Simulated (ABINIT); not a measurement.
# Converging GW for CdTe (F-43m) in ABINIT

What does each rung of G0W0 on CdTe (F-43m) cost, and what does it buy?

Main program and level: ABINIT 10.8.3; PBE and many-body steps on it, plane waves.

### Step 1. Set-up

Symmetry: F-43m, No. 216, cubic system. The conventional cell has a = 6.480 Å, b = 6.480 Å, c = 6.480 Å, α = 90.00°, β = 90.00°, γ = 90.00°. Nearest to Cd lie 4 Te at 2.81 Å. Nearest to Te lie 4 Cd at 2.81 Å. Farther neighbours and most contacts between anions are not listed.

The cell and positions come from the Crystallography Open Database and are kept as given unless a step says otherwise. Spin-orbit coupling is left out unless a step names it.

### Step 2. Empty states on the mesh, 4×4×4 mesh, 366 bands

This step: ABINIT 10.8.3; DFT, PBE, plane waves, norm-conserving pseudopotentials.

The sums over transitions need many empty states on a uniform mesh; this step solves for them.

File run.abi:

```
acell 3*1.0 Angstrom
rprim 
  0.000000000000 3.240000000000 3.240000000000
  3.240000000000 0.000000000000 3.240000000000
  3.240000000000 3.240000000000 0.000000000000
ntypat 2
znucl 48 52
natom 2
typat 1 2
xred 
  0.000000000000 0.000000000000 0.000000000000
  0.250000000000 0.250000000000 0.250000000000
pp_dirpath "pseudos"
pseudos "Cd.upf, Te.upf"
ecut 47
ngkpt 4 4 4
nshiftk 1
shiftk 0 0 0
kptopt 1
chksymbreak 0
iscf -2
irdden 1
istwfk *1
nband 366
nbdbuf 32
tolwfr 1e-09
nstep 60
prtvol 0
indata_prefix "in"
outdata_prefix "out"
tmpdata_prefix "tmp"
```

Started as:

```bash
> OMP_NUM_THREADS=1 mpirun -n 4 abinit run.abi > log
```

Numbers of over 12 decimals in the logs are rounded to 6 here.

Log:

```text
.Version 10.8.3 of ABINIT. v10.8.2 released Aug 2026.

 Symmetries : space group F-4 3 m (#216); Bravais cF (face-center cubic)
[... echo of the input left out ...]
== DATASET  1 ==================================================================
-   mpi_nproc: 4, omp_nthreads: 1 (-1 if OMP is not activated)

--- !DatasetInfo
iteration_state: {dtset: 1, }
dimensions: {natom: 2, nkpt: 8, mband: 366, nsppol: 1, nspinor: 1, nspden: 1, mpw: 7120, }
cutoff_energies: {ecut:  47.0, pawecutdg:  -1.0, }
[...]
5.82427    5.82427    5.85829    5.85829    5.86273    5.86273    5.86273    5.90417
   5.90417    5.90417    5.95546    5.99340    5.99340    5.99340    6.10820    6.10824
   6.10889    6.12009    6.12037    6.16711    6.16718    6.17242
 prteigrs : prtvol=0 or 1, do not print more k-points.

== END DATASET(S) ==============================================================
================================================================================

 -outvars: echo values of variables after computation  --------
            nband         366
             nkpt           8
          spgroup         216
 [... the other variables as echoed above ...]

 Calculation completed.
```

Elapsed: 6.1 min, on 4 MPI ranks of Arm Neoverse V1, shared host; peak memory 0.7 GiB.

This step gave:

- gap: 0.7704 eV
- k of the valence top: 0, 0, 0
- k of the conduction bottom: 0, 0, 0
- least direct gap: 0.7704 eV
- k points computed: 8
- lowest point of the top converged band, above the valence top: 149.9984 eV

On this mesh the gap is 0.770 eV.

The density comes from a self-consistent run that is not shown.

### Step 3. Screening, 4×4×4 mesh, 83 bands, screening to 68.6 eV

The RPA dielectric matrix is built and inverted for each q.

This step: RPA screening on PBE, plane waves, norm-conserving pseudopotentials.

Edit run.abi of step 2 so:

```diff
@@ -20,10 +20,11 @@
 chksymbreak 0
-iscf -2
-irdden 1
 istwfk *1
-nband 366
-nbdbuf 32
-tolwfr 1e-09
-nstep 60
-prtvol 0
+occopt 1
+irdwfk 1
+optdriver 3
+nband 83
+ecuteps 2.52
+inclvkb 2
+awtr 1
+symchi 1
 indata_prefix "in"
```

Log:

```text
.Version 10.8.3 of ABINIT. v10.8.2 released Aug 2026.

 Symmetries : space group F-4 3 m (#216); Bravais cF (face-center cubic)
[... echo of the input left out ...]
== DATASET  1 ==================================================================
-   mpi_nproc: 4, omp_nthreads: 1 (-1 if OMP is not activated)

--- !DatasetInfo
iteration_state: {dtset: 1, }
dimensions: {natom: 2, nkpt: 8, mband: 83, nsppol: 1, nspinor: 1, nspden: 1, mpw: 7120, }
cutoff_energies: {ecut:  47.0, pawecutdg:  -1.0, }
electrons: {nelect:   4.40000000E+01, charge:   0.00000000E+00, occopt:   1.00000000E+00, tsmear:   1.00000000E-02, }

 SCREENING: Calculation of the susceptibility and dielectric matrices

 Based on a program developped by R.W. Godby, V. Olevano, G. Onida, and L. Reining.
 Incorporated in ABINIT by V. Olevano, G.-M. Rignanese, and M. Torrent.
.Using double precision arithmetic ; gwpc =  8

[... cell and pseudopotentials left out ...]
--------------------------------------------------------------------------------

 ==== K-mesh for the wavefunctions ====
 Number of points in the irreducible wedge :     8
[... list of points left out ...]
 Together with 24 symmetry operations and time-reversal symmetry
 yields    64 points in the full Brillouin Zone.

 ==== Q-mesh for the screening function ====
 Number of points in the irreducible wedge :     8
[... list of points left out ...]
 Together with 24 symmetry operations and time-reversal symmetry
 yields    64 points in the full Brillouin Zone.

 setmesh: FFT mesh size selected  =    36x   36x   36
          total number of points  =        46656

 vcoul_init : cutoff-mode = AUXILIARY_FUNCTION
 q-points for optical limit:   1
     1)      0.000010    0.000020    0.000030

- screening: taking advantage of time-reversal symmetry
- Maximum band index for partially occupied states nbvw = 22
- Remaining bands to be divided among processors   nbcw = 61
- Number of bands treated by each node ~15

 Number of electrons calculated from density =   44.0000; Expected =   44.0000
 average of density, n =  0.095850
 r_s =    1.3555
 omega_plasma =   29.8642 [eV]

 calculating chi0 at frequencies [eV] :
  1    0.000000E+00    0.000000E+00
  2    0.000000E+00    2.986422E+01

--------------------------------------------------------------------------------
  q-point number  1        q = ( 0.000000, 0.000000, 0.000000) [r.l.u.]
--------------------------------------------------------------------------------
[... chi0 elements left out ...]
 For q-point:  0.000010 0.000020 0.000030
  dielectric constant =  25.7942
  dielectric constant without local fields =  27.0279

  Average fulfillment of the sum rule on Im[epsilon] for q-point    1 :     46.04  [%]
[... wings left out ...]
  q-point number  2        q = ( 0.250000, 0.000000, 0.000000) [r.l.u.]
--------------------------------------------------------------------------------
[... chi0 elements left out ...]
  Average fulfillment of the sum rule on Im[epsilon] for q-point    2 :     58.58  [%]

 [... 6 further q-points ...]
```

It took 52 s on 4 MPI ranks; peak memory 1.4 GiB.

This step gave:

* ε∞ with local fields, on this mesh, along the program's q direction: 25.79
* the same without local fields: 27.03
* plasma frequency: 29.86 eV
* plane waves in the screening matrix: 89

Local fields lower ε∞ by 5 %.

### Step 4. 83 bands, 68.6 eV

The self-energy is evaluated for the states that the input lists, and the levels follow from it, in one-shot runs by the linearised quasiparticle equation.

This step: G0W0 on PBE, plane waves, norm-conserving pseudopotentials.

Edit run.abi of step 3 so:

```diff
@@ -23,8 +23,19 @@
 irdwfk 1
-optdriver 3
+optdriver 4
 nband 83
+gwcalctyp 0
+ecutsigx 47
+symsigma 1
+nkptgw 3
+kptgw 
+  0.0000000000 0.0000000000 0.0000000000
+  0.5000000000 0.0000000000 0.0000000000
+  0.5000000000 0.5000000000 0.0000000000
+bdgw 
+  20 26
+  21 25
+  21 24
 ecuteps 2.52
-inclvkb 2
-awtr 1
-symchi 1
+irdscr 1
+ppmodel 1
 indata_prefix "in"
```

Log:

```text
.Version 10.8.3 of ABINIT. v10.8.2 released Aug 2026.

 Symmetries : space group F-4 3 m (#216); Bravais cF (face-center cubic)
[... echo of the input left out ...]
== DATASET  1 ==================================================================
-   mpi_nproc: 4, omp_nthreads: 1 (-1 if OMP is not activated)

--- !DatasetInfo
iteration_state: {dtset: 1, }
dimensions: {natom: 2, nkpt: 8, mband: 83, nsppol: 1, nspinor: 1, nspden: 1, mpw: 7120, }
cutoff_energies: {ecut:  47.0, pawecutdg:  -1.0, }
electrons: {nelect:   4.40000000E+01, charge:   0.00000000E+00, occopt:   1.00000000E+00, tsmear:   1.00000000E-02, }

 SIGMA: Calculation of the GW corrections

 Based on a program developped by R.W. Godby, V. Olevano, G. Onida, and L. Reining.
 Incorporated in ABINIT by V. Olevano, G.-M. Rignanese, and M. Torrent.
.Using double precision arithmetic ; gwpc =  8

[... cell and pseudopotentials left out ...]
--------------------------------------------------------------------------------

 ==== K-mesh for the wavefunctions ====
 Number of points in the irreducible wedge :     8
[... list of points left out ...]
 Together with 24 symmetry operations and time-reversal symmetry
 yields    64 points in the full Brillouin Zone.

 ==== Q-mesh for screening function ====
 Number of points in the irreducible wedge :     8
[... list of points left out ...]
 Together with 24 symmetry operations and time-reversal symmetry
 yields    64 points in the full Brillouin Zone.

 vcoul_init : cutoff-mode = AUXILIARY_FUNCTION
 q-points for optical limit:   1
     1)      0.000010    0.000020    0.000030
 setmesh: FFT mesh size selected  =    54x   54x   54
          total number of points  =       157464

 Number of electrons calculated from density =   44.0000; Expected =   44.0000
 average of density, n =  0.095850
 r_s =    1.3555
 omega_plasma =   29.8642 [eV]

 === KS Band Gaps ===
  >>>> For spin  1
   Minimum direct gap =   0.7703 [eV], located at k-point      :   0.0000  0.0000  0.0000
   Fundamental gap    =   0.7703 [eV], Top of valence bands at :   0.0000  0.0000  0.0000
                                       Bottom of conduction at :   0.0000  0.0000  0.0000
 SIGMA fundamental parameters:
 PLASMON POLE MODEL  1
 number of plane-waves for SigmaX                 7119
 number of plane-waves for SigmaC and W             89
 number of plane-waves for wavefunctions          7119
 number of bands                                    83
 number of independent spin polarizations            1
 number of spinorial components                      1
 number of k-points in IBZ                           8
 number of q-points in IBZ                           8
 number of symmetry operations                      24
 number of k-points in BZ                           64
 number of q-points in BZ                           64
 number of frequencies for dSigma/dE                 9
 frequency step for dSigma/dE [eV]                0.25
 number of omega for Sigma on real axis              0
 max omega for Sigma on real axis  [eV]           0.00
 zcut for avoiding poles [eV]                     0.10

 EPSILON^-1 parameters (SCR file):
 dimension of the eps^-1 matrix on file             89
 dimension of the eps^-1 matrix used                89
 number of plane-waves for wavefunctions          7119
 number of bands                                    83
 number of q-points in IBZ                           8
 number of frequencies                               2
 number of real frequencies                          1
 number of imag frequencies                          1

 matrix elements of self-energy operator (all in [eV])

 Perturbative Calculation

--- !SelfEnergy_ee
iteration_state: {dtset: 1, }
kpoint     : [   0.000,    0.000,    0.000, ]
spin       : 1
KS_gap     :    0.770
QP_gap     :    1.511
Delta_QP_KS:    0.740
data: !SigmaeeData |
     Band     E0 <VxcDFT>   SigX SigC(E0)      Z dSigC/dE  Sig(E)    E-E0       E
       20   5.394 -14.421 -16.441   1.737   0.801  -0.249 -14.648  -0.227   5.167
       21   5.394 -14.421 -16.441   1.737   0.801  -0.249 -14.648  -0.227   5.167
       22   5.394 -14.421 -16.441   1.737   0.801  -0.249 -14.648  -0.227   5.167
       23   6.164 -11.984  -8.100  -3.253   0.813  -0.229 -11.470   0.513   6.677
       24  10.016 -10.133  -5.910  -3.809   0.810  -0.235  -9.798   0.335  10.351
       25  10.016 -10.133  -5.910  -3.809   0.810  -0.235  -9.798   0.335  10.351
[...]
--- !SelfEnergy_ee
iteration_state: {dtset: 1, }
kpoint     : [   0.500,    0.000,    0.000, ]
spin       : 1
KS_gap     :    2.597
QP_gap     :    3.353
Delta_QP_KS:    0.756
data: !SigmaeeData |
     Band     E0 <VxcDFT>   SigX SigC(E0)      Z dSigC/dE  Sig(E)    E-E0       E
[...]
--- !SelfEnergy_ee
iteration_state: {dtset: 1, }
kpoint     : [   0.500,    0.500,    0.000, ]
spin       : 1
KS_gap     :    4.477
QP_gap     :    4.942
Delta_QP_KS:    0.465
data: !SigmaeeData |
     Band     E0 <VxcDFT>   SigX SigC(E0)      Z dSigC/dE  Sig(E)    E-E0       E
[...]
22   3.534 -12.083 -14.726   2.039   0.792  -0.263 -12.561  -0.478   3.055
       23   8.011  -8.700  -5.268  -3.448   0.820  -0.219  -8.713  -0.014   7.997
       24   8.075 -10.930  -7.102  -3.412   0.812  -0.231 -10.592   0.338   8.414

== END DATASET(S) ==============================================================
================================================================================

 -outvars: echo values of variables after computation  --------
           etotal      0.0000000000E+00
            nband          83
             nkpt           8
          spgroup         216
 [... the other variables as echoed above ...]

 Calculation completed.
```

Elapsed: 9.1 s, on 4 MPI ranks; peak memory 1.1 GiB.

This step gave:

```yaml
g0w0_gap_on_the_points_computed: 1.510 eV
starting_gap_on_the_mesh: 0.7704 eV
k_of_the_valence_top: 0, 0, 0
k_of_the_conduction_bottom: 0, 0, 0
z_at_the_valence_top: 0.801
z_at_the_conduction_bottom: 0.813
least_direct_g0w0_gap_on_the_computed_points: 1.510 eV
```

The gap on the mesh goes from 0.77 eV to 1.51 eV, a correction of +0.74 eV.

### Step 5. Screening, 4×4×4 mesh, 116 bands, screening to 90.6 eV

This step: RPA screening on PBE, plane waves, norm-conserving pseudopotentials.

Edit run.abi of step 4 so:

```diff
@@ -23,19 +23,8 @@
 irdwfk 1
-optdriver 4
-nband 83
-gwcalctyp 0
-ecutsigx 47
-symsigma 1
-nkptgw 3
-kptgw 
-  0.0000000000 0.0000000000 0.0000000000
-  0.5000000000 0.0000000000 0.0000000000
-  0.5000000000 0.5000000000 0.0000000000
-bdgw 
-  20 26
-  21 25
-  21 24
-ecuteps 2.52
-irdscr 1
-ppmodel 1
+optdriver 3
+nband 116
+ecuteps 3.33
+inclvkb 2
+awtr 1
+symchi 1
 indata_prefix "in"
```

Log:

```text
.Version 10.8.3 of ABINIT. v10.8.2 released Aug 2026.

 Symmetries : space group F-4 3 m (#216); Bravais cF (face-center cubic)
[... echo of the input left out ...]
== DATASET  1 ==================================================================
-   mpi_nproc: 4, omp_nthreads: 1 (-1 if OMP is not activated)

--- !DatasetInfo
iteration_state: {dtset: 1, }
dimensions: {natom: 2, nkpt: 8, mband: 116, nsppol: 1, nspinor: 1, nspden: 1, mpw: 7120, }
cutoff_energies: {ecut:  47.0, pawecutdg:  -1.0, }
electrons: {nelect:   4.40000000E+01, charge:   0.00000000E+00, occopt:   1.00000000E+00, tsmear:   1.00000000E-02, }

 SCREENING: Calculation of the susceptibility and dielectric matrices

 Based on a program developped by R.W. Godby, V. Olevano, G. Onida, and L. Reining.
 Incorporated in ABINIT by V. Olevano, G.-M. Rignanese, and M. Torrent.
.Using double precision arithmetic ; gwpc =  8

[... cell and pseudopotentials left out ...]
--------------------------------------------------------------------------------

 ==== K-mesh for the wavefunctions ====
 Number of points in the irreducible wedge :     8
[... list of points left out ...]
 Together with 24 symmetry operations and time-reversal symmetry
 yields    64 points in the full Brillouin Zone.

 ==== Q-mesh for the screening function ====
 Number of points in the irreducible wedge :     8
[... list of points left out ...]
 Together with 24 symmetry operations and time-reversal symmetry
 yields    64 points in the full Brillouin Zone.

 setmesh: FFT mesh size selected  =    36x   36x   36
          total number of points  =        46656

 vcoul_init : cutoff-mode = AUXILIARY_FUNCTION
 q-points for optical limit:   1
     1)      0.000010    0.000020    0.000030

- screening: taking advantage of time-reversal symmetry
- Maximum band index for partially occupied states nbvw = 22
- Remaining bands to be divided among processors   nbcw = 94
- Number of bands treated by each node ~23

 Number of electrons calculated from density =   44.0000; Expected =   44.0000
 average of density, n =  0.095850
 r_s =    1.3555
 omega_plasma =   29.8642 [eV]

 calculating chi0 at frequencies [eV] :
  1    0.000000E+00    0.000000E+00
  2    0.000000E+00    2.986422E+01

--------------------------------------------------------------------------------
  q-point number  1        q = ( 0.000000, 0.000000, 0.000000) [r.l.u.]
--------------------------------------------------------------------------------
[... chi0 elements left out ...]
 For q-point:  0.000010 0.000020 0.000030
  dielectric constant =  25.8360
  dielectric constant without local fields =  27.0476

  Average fulfillment of the sum rule on Im[epsilon] for q-point    1 :     57.75  [%]
[... wings left out ...]
  q-point number  2        q = ( 0.250000, 0.000000, 0.000000) [r.l.u.]
--------------------------------------------------------------------------------
[... chi0 elements left out ...]
  Average fulfillment of the sum rule on Im[epsilon] for q-point    2 :     69.47  [%]

 [... 6 further q-points ...]
```

It took 83 s on 4 MPI ranks; peak memory 1.7 GiB.

Numbers from this step:

```yaml
eps_infinity_with_local_fields_on_this_mesh_along_the_program_s_q_direction: 25.84
the_same_without_local_fields: 27.05
plasma_frequency: 29.86 eV
plane_waves_in_the_screening_matrix: 137
```

[end of part 1 of 2]

[Paths, hosts, dates, memory and timing lines, banners, echoed tables and standing remarks are left out of the program output.]

[Logs are printed without paths, hosts, clocks, repeated set-up lines and the standing remarks that a program may print on its own settings, such as how far it seeks lower states.]

[Runs of the session that timed out or met a known fault of the program may be left out.]

[Hosts, paths, dates, database ids (printed as entryN), source tags and the programs' standing remarks are cut or masked in the printed files.]

[G0W0 gaps are taken among the corrected bands and points alone; a level outside them can change the order at an edge.]

[Where the unnamed code stands beside ABINIT at settings called matched, ABINIT's density can come from a denser mesh and the files from another edition; pairs whose starting gaps differed by over 0.03 eV were left out, so agreement reads better than it is.]
